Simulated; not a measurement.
# The interstitial O_i (void) in SiC (P6_3mc) at charge −1, part 2 of 2

One charge state (−1) of a interstitial in SiC (P6_3mc), run in a cell of 108 host atoms with 1 O put in.

Plane-wave PAW DFT, r2SCAN; relaxation and single points of a defect supercell at fixed charge in a uniform background.

So far: Set-up; Relaxation, r2SCAN.

## (2) Relaxation, r2SCAN (continued)

Level of this step: plane-wave PAW DFT, r2SCAN; relaxation of all atoms of a defect supercell at fixed charge in a uniform background; PAW set soft_1.

Relaxation path:

| step | energy less that of the first step (eV) | largest force component (eV/Å) |
| --- | --- | --- |
| 1 | 0.0000 | 3.8659 |
| 2 | -4.1074 | 3.3894 |
| 3 | -5.6846 | 1.2234 |
| 4 | -5.9414 | 0.4855 |
| 5 | -5.9695 | 0.0842 |
| 6 | -5.9701 | 0.1105 |
| 7 | -5.9728 | 0.0426 |
| 8 | -5.9735 | 0.0445 |
| 9 | -5.9710 | 0.1909 |
| 10 | -5.9764 | 0.0634 |
| 11 | -5.9264 | 0.4976 |
| 12 | -5.9779 | 0.0557 |
| 13 | -5.9765 | 0.1451 |
| 14 | -5.9802 | 0.0543 |
| 15 | -5.9800 | 0.0498 |
| 16 | -5.9807 | 0.0098 |

Relaxation steps 9, 11, 13, 15 were tried and not accepted.

The atoms that moved most (Å, from the sites as typed, ahead of the random displacement, the mean shift of all atoms taken out):

| atom | dx | dy | dz | length |
| --- | --- | --- | --- | --- |
| O109 | -0.076 | -0.040 | 0.469 | 0.477 |
| C23 | -0.001 | 0.138 | 0.087 | 0.163 |
| C11 | 0.116 | -0.064 | 0.086 | 0.158 |
| Si53 | -0.112 | -0.061 | 0.019 | 0.129 |
| C83 | -0.081 | -0.044 | 0.086 | 0.126 |
| C20 | -0.077 | 0.044 | -0.066 | 0.111 |
| C8 | -0.010 | -0.074 | -0.067 | 0.101 |
| Si5 | 0.040 | 0.054 | -0.030 | 0.074 |

The largest force component ends at 0.0098 eV/Å, within the tolerance of 0.02 eV/Å. The energy fell by 5.98 eV, counted from the randomly displaced start.

Neighbours of O109 at the end:

| atom | distance (Å) |
| --- | --- |
| Si5 | 1.746 |
| Si17 | 1.755 |
| Si53 | 1.805 |
| C83 | 2.147 |
| C11 | 2.293 |
| C23 | 2.294 |
| C8 | 2.342 |
| C20 | 2.349 |
| C56 | 2.364 |

## (3) Single point

Defect states can disperse in a cell of this size, so the energy is taken again at a 2×2×2 shifted mesh, on the relaxed structure. This run also reports how far each state near the gap is spread, and the spin density at the nuclei.

The sampling is now a 2×2×2 shifted mesh.

The input, qm1_M1.point/input.yaml:

```yaml
crystal:
  checkpoint: "../qm1_M1.relax.run"
  host: checkpoint
total_charge: -1
basis:
  ecutwfc: 500
  xc_grid: 2
hamiltonian:
  xc: r2scan
  pseudopotentials: { kind: paw, paw: { folder: soft_1 } }
kpoints:
  mp_grid: { grid: [2, 2, 2], shift: [0.5, 0.5, 0.5] }
magnetization:
  spin_polarized: true
  initial_magnetization: 1
  spin_locking: { lock_magnetization: hard }
scf:
  occupations: { method: fermi_dirac, width: 0.01 }
  max_iter: 100
output:
  forces: true
  eigenvalues: true
  charged_corrections:
    epsilon: [7.09, 7.09, 7.35]
    static_epsilon: [10.43, 10.43, 10.95]
    defect_position: [0.111111, 0.222222, 0.437048]
  eigenstates: { localisation: true }
  populations: true
  efg: {}
checkpoint:
  read: "../qm1_M1.relax.run"
  write: "../qm1_M1.point.run"
  compress: false
  write_wavefunctions: false
  write_every: 100000
```

The run is started by

```console
$ dft run input.yaml --threads 4 --pin off --max-ram 15073MiB --backend cpu --events-out ev --progress --plain --runs-dir out
```

Numbers of over 12 decimals in the logs are rounded to 6 here.

Output:

```text
[...]
crystal.checkpoint: the structure is that of <dir>, a `relax` run, at its step 16: its result, under r2scan at a charge of -1 e; 109 atoms read, 0 with a starting moment; crystal.structure_sha256 for this input is
[...]
Crystal: 109 atoms, lattice volume = 1116.095 Å³
Basis set: ecut = 500 eV, 28399 PW (Γ), exchange–correlation on 144×144×240 points (8 copies of the dense FFT grid, shifted against one another)
Bands: 329, of which v1, the nominal top of the filled ones, is band 220 counted from 1 (219 counted from 0)
Symmetry: 1 space group operations
[...]
k-points: 4 of 8 (time reversal used)
[...]
Stability of the state it starts from, as read at its close in the collinear treatment: not read, because the mixer in use, unlike msr1, does not test its closes by its own steps (another_mixer); its run was given moments
Starting moments: Σ|m| = 1 μB on 109 of 109 sites; this step starts from the density that it was given
[...]
SCF iter  11: F=-48683.997332 eV  HF=-48683.997332 eV  |F-HF|=4.10e-9  |Δ(HF+E_count)|=   1.42e-8  Δρ=5.76e-7 (↑5.72e-7 ↓5.76e-7)  dr2=9.45e-9  dr2_τ=5.92e-11  dr2_m=1.06e-10  M=1.000 μB ∫|m|=1.162 μB  ethr=8.26e-12  ⟨swp⟩=3.5  Hψ=6761  notcnv=0
SCF 1 converged in 11 iterations: F = -48683.997332 eV  dr2 = 9.45e-9
[...]
this state was not tested for a lower state beside it, because the mixer in use, unlike msr1, does not test its closes by its own steps (another_mixer; see scf.mixing.algorithm and scf.lower_state_search)
SCF converged after 11 iterations
Magnetization: 1.0000 μB (220.0000 up, 219.0000 down)
Absolute magnetization: 1.1636 μB (∫|ρ↑−ρ↓|, with the PAW one-centre terms)
[...]
Per-site moments (μB) at R_I (Å): [(-2.992085837640002e-5, 0.775092), (-0.000134922, 0.778758), (-1.4852702450531173e-5, 0.752759), [... 106 left out ...]
Free energy (F): -48683.997332 eV
[...]
Internal energy: -48683.997332 eV  (E = F + TS)
E sigma→0 (E₀):  -48683.997332 eV
Fermi energy:    9.937759 (↑ 10.809726, ↓ 9.937684) eV
[...]
--- Forces (eV/Å), atoms counted from 1 ---
  atom   1  Si     0.04022326    -0.02096749     0.04845342
  atom   2  Si    -0.07748997     0.00443302     0.04603938
  [... 2 atoms left out ...]
  atom   5  Si     0.09860576    -0.08252630    -0.09566302
  [... 2 atoms left out ...]
  atom   8  C      0.08547942    -0.10836173    -0.06502799
  [... 5 atoms left out ...]
  atom  14  Si    -0.05334582     0.03254266     0.04249086
  [... 2 atoms left out ...]
  atom  17  Si     0.17095053     0.06656982    -0.05127597
  [... 2 atoms left out ...]
  atom  20  C     -0.00433907     0.00062318    -0.07298429
  [... 32 atoms left out ...]
  atom  53  Si     0.03994919     0.04059996     0.04768648
  [... 2 atoms left out ...]
  atom  56  C      0.02791156    -0.06731276    -0.00474582
  [... 17 atoms left out ...]
  atom  74  Si    -0.02027231     0.01826547     0.03631278
  [... 34 atoms left out ...]
  atom 109  O     -0.30853717    -0.04087798     0.24500529
  max |Σ_I F_I| component: 3.90e-2 eV/Å
--- PAW observables at the nuclei: V_zz in 10²¹ V/m², potentials from the cell's mean, atoms counted from 1 ---
  [... 2 lines on atoms farther from the defect left out ...]
  atom   2  Si V_zz =    +0.643123   η = 0.7001   by run symmetry: allowed
            electrostatic potential = -1361.650809 V   contact ρ = 12851.038081 e/Å³   contact ρ_s (e/Å³): all electrons -0.010110, valence -0.009488
  [... 4 lines on atoms farther from the defect left out ...]
  atom   5  Si V_zz =    +1.805131   η = 0.2254   by run symmetry: allowed
[...]
atom   8  C  V_zz =    -0.824920   η = 0.2377   by run symmetry: allowed
[...]
atom  14  Si V_zz =    +0.640207   η = 0.8701   by run symmetry: allowed
[...]
atom  17  Si V_zz =    +1.853077   η = 0.2303   by run symmetry: allowed
[...]
atom  20  C  V_zz =    -0.843725   η = 0.2256   by run symmetry: allowed
[...]
atom  53  Si V_zz =    -1.610179   η = 0.2330   by run symmetry: allowed
[...]
atom  56  C  V_zz =    +0.403282   η = 0.6460   by run symmetry: allowed
[...]
atom  74  Si V_zz =    -0.781714   η = 0.8162   by run symmetry: allowed
[...]
atom 109  O  V_zz =    +8.656442   η = 0.7017   by run symmetry: allowed
[...]
F Makov-Payne    = n/a  (the rows are of the electrons' constant alone; dft place-levels tells what screens the charge)
[...]
--- Band table (eV; the first three rows and the last of 8) ---
[...]
[... further k-points left out ...]
--- Löwdin populations: 109 sites ---
  site symbol       q [e]    m [muB]
     0     Si      2.9399    -0.0001
     1     Si      2.9484    -0.0023
  [... 2 atoms left out ...]
     4     Si      2.8766    -0.0018
  [... 2 atoms left out ...]
     7      C      4.9622     0.0088
  [... 5 atoms left out ...]
    13     Si      2.9475    -0.0025
  [... 2 atoms left out ...]
    16     Si      2.8793    -0.0007
  [... 2 atoms left out ...]
    19      C      4.9635     0.0069
  [... 32 atoms left out ...]
    52     Si      2.8916    -0.0064
  [... 2 atoms left out ...]
    55      C      4.9408     0.0779
  [... 17 atoms left out ...]
    73     Si      2.9436     0.0006
  [... 34 atoms left out ...]
   108      O      6.6585     0.3335
  spilling = 0.010394 (of n_electrons = 439.000000)
```

Elapsed: 11 min, on 4 threads of Arm Neoverse V1, shared host; peak memory 9.2 GiB.

Under r2SCAN at a 2×2×2 shifted mesh the largest force component on this structure is 0.31 eV/Å, so it isn't at rest in these settings.

States next to the filling edge at the first k-point, on the run's own zero (eigenstates.tsv). The participation number counts the atoms that a state is spread over, of 109; bands count from 0.

| spin | band | energy (eV) | occupation | participation | largest share on | share |
| --- | --- | --- | --- | --- | --- | --- |
| down | 213 | 8.958 | 1.00 | 75.2 | C95 | 0.03 |
| down | 214 | 8.971 | 1.00 | 71.3 | C59 | 0.04 |
| down | 215 | 9.090 | 1.00 | 65.0 | C8 | 0.04 |
| down | 216 | 9.160 | 1.00 | 58.4 | O109 | 0.05 |
| down | 217 | 9.393 | 1.00 | 21.9 | O109 | 0.10 |
| down | 218 | 9.526 | 1.00 | 14.2 | O109 | 0.18 |
| down | 219 | 10.291 | 0.00 | 6.9 | O109 | 0.28 |
| down | 220 | 12.281 | 0.00 | 82.9 | Si28 | 0.02 |
| down | 221 | 12.334 | 0.00 | 73.2 | Si64 | 0.03 |
| down | 222 | 12.604 | 0.00 | 85.3 | Si63 | 0.02 |
| down | 223 | 12.749 | 0.00 | 73.0 | Si39 | 0.03 |
| up | 214 | 8.940 | 1.00 | 66.8 | C23 | 0.04 |
| up | 215 | 9.026 | 1.00 | 51.0 | O109 | 0.06 |
| up | 216 | 9.089 | 1.00 | 63.6 | C107 | 0.04 |
| up | 217 | 9.320 | 1.00 | 27.7 | C23 | 0.09 |
| up | 218 | 9.341 | 1.00 | 19.9 | O109 | 0.13 |
| up | 219 | 9.515 | 1.00 | 16.6 | O109 | 0.19 |
| up | 220 | 12.274 | 0.00 | 84.2 | Si28 | 0.02 |
| up | 221 | 12.329 | 0.00 | 73.9 | Si64 | 0.03 |
| up | 222 | 12.596 | 0.00 | 86.1 | Si75 | 0.02 |
| up | 223 | 12.728 | 0.00 | 73.5 | Si39 | 0.03 |
| up | 224 | 12.920 | 0.00 | 98.8 | Si85 | 0.02 |

Under r2SCAN at the first k-point of a 2×2×2 shifted mesh, the highest filled state is spin down, spread over 14 of 109 atoms, and the lowest empty one, 0.77 eV above it, is spin down, spread over 7 of 109 atoms.

Löwdin populations of the atoms near the centre, and their excess over far atoms of the same element, which can also hold differences between inequivalent host sites (the log counts sites from 0):

| atom | distance from the centre (Å) | electrons | excess |
| --- | --- | --- | --- |
| O109 | 0.48 | 6.658 | - |
| Si53 | 1.91 | 2.892 | -0.055 |
| Si5 | 1.95 | 2.877 | -0.070 |
| Si17 | 1.97 | 2.879 | -0.067 |
| C56 | 2.03 | 4.941 | -0.041 |
| C8 | 2.11 | 4.962 | -0.020 |
| C20 | 2.13 | 4.963 | -0.019 |
| Si2 | 2.37 | 2.948 | 0.002 |

The largest moments in the atoms' spheres: O109 0.28, C83 0.22, C56 0.05, C71 0.02, C47 0.02, C107 0.01 μB.

Isotropic hyperfine couplings from the contact spin densities (Fermi contact term with core polarisation, no dipolar part), the largest:

| atom | isotope | distance from the centre (Å) | contact spin density (e/Å³) | A (MHz) |
| --- | --- | --- | --- | --- |
| C83 | 13C | 2.51 | 0.592 | 98.7 |
| O109 | 17O | 0.48 | 0.455 | -40.8 |
| C56 | 13C | 2.03 | 0.193 | 32.2 |
| Si50 | 29Si | 3.88 | 0.127 | -16.7 |
| Si5 | 29Si | 1.95 | -0.119 | 15.7 |
| Si17 | 29Si | 1.97 | -0.111 | 14.6 |
| Si53 | 29Si | 1.91 | -0.0889 | 11.7 |
| Si77 | 29Si | 3.69 | -0.0741 | 9.8 |
| Si75 | 29Si | 3.92 | -0.0596 | 7.8 |
| C71 | 13C | 4.94 | 0.0410 | 6.8 |

From the caveats of place-levels on the r2SCAN run of this state at a 2×2×2 shifted mesh, each cut to its opening words:

- charge −1 (1 μB): it parts from the run at its places by a charge that spreads by about 2.4 Å along one vector (1.4 Å or more is wide), by its potential at epsilon [7.09, 7.09, [...]
- charge −1 (1 μB): flagged: stability check not made

## (4) Results

| Property | Result |
| --- | --- |
| charge | −1 |
| total moment | 1.00 μB, locked in the input |
| energy gained in the first finished relaxation of this state as set up | 5.98 eV, from the start as set up |
| largest displacement from the places given at the start | 0.48 Å |
| neighbours of O109 | Si 1.75, Si 1.75, Si 1.80, C 2.15, C 2.29, C 2.29, C 2.34, C 2.35 Å |
| highest filled state at the first k-point | spin down, spread over 14 of 109 atoms |
| lowest empty state at the first k-point | 0.77 eV above it, spin down, spread over 7 of 109 atoms |
| largest moment in an atom's sphere | 0.28 μB on O109 |

In words: At charge −1 the cell relaxes by 5.98 eV from its start (a figure that depends in part on that start) in its first finished relaxation; after the last one (r2SCAN) atoms stand up to 0.48 Å from the places given at the start; at the first k-point the highest filled state is spread over 14 of 109 atoms and the lowest empty one lies 0.77 eV above it. place-levels (r2SCAN) holds charge −1 at 1 μB, and puts (0/−1) at 3.36 eV (no change of the lowest state) and (−1/−2) at 0.96 eV (no change of the lowest state) above the valence top, with a gap of 2.37 eV. The energy fell by 5.981 eV from the randomly displaced start; against the sites as typed, O109 ends farthest off, by 0.48 Å, once the mean shift is taken out. Against a neutral run at the same places, place-levels reads the difference in charge as wide (2.44 Å where it is widest against the cell, wide from 1.39 Å); the carrier so read can be that of either run. Keep in mind: r2SCAN makes the gap too small and tends to spread out bound carriers; force components of up to 0.31 eV/Å remain in a run at the final settings.

[Logs are printed without paths, hosts, clocks, repeated set-up lines and the standing remarks that a program may print on its own settings, such as how far it seeks lower states.]

[Hosts, paths, dates, database ids (printed as entryN), source tags and the programs' standing remarks are cut or masked in the printed files.]

[A defect's name tells the site on which it was built; relaxed atoms can leave that site.]

[For some hosts the program warned that the k-mesh of the response run may be too coarse for force constants and the static dielectric constant; such warnings are not shown here.]
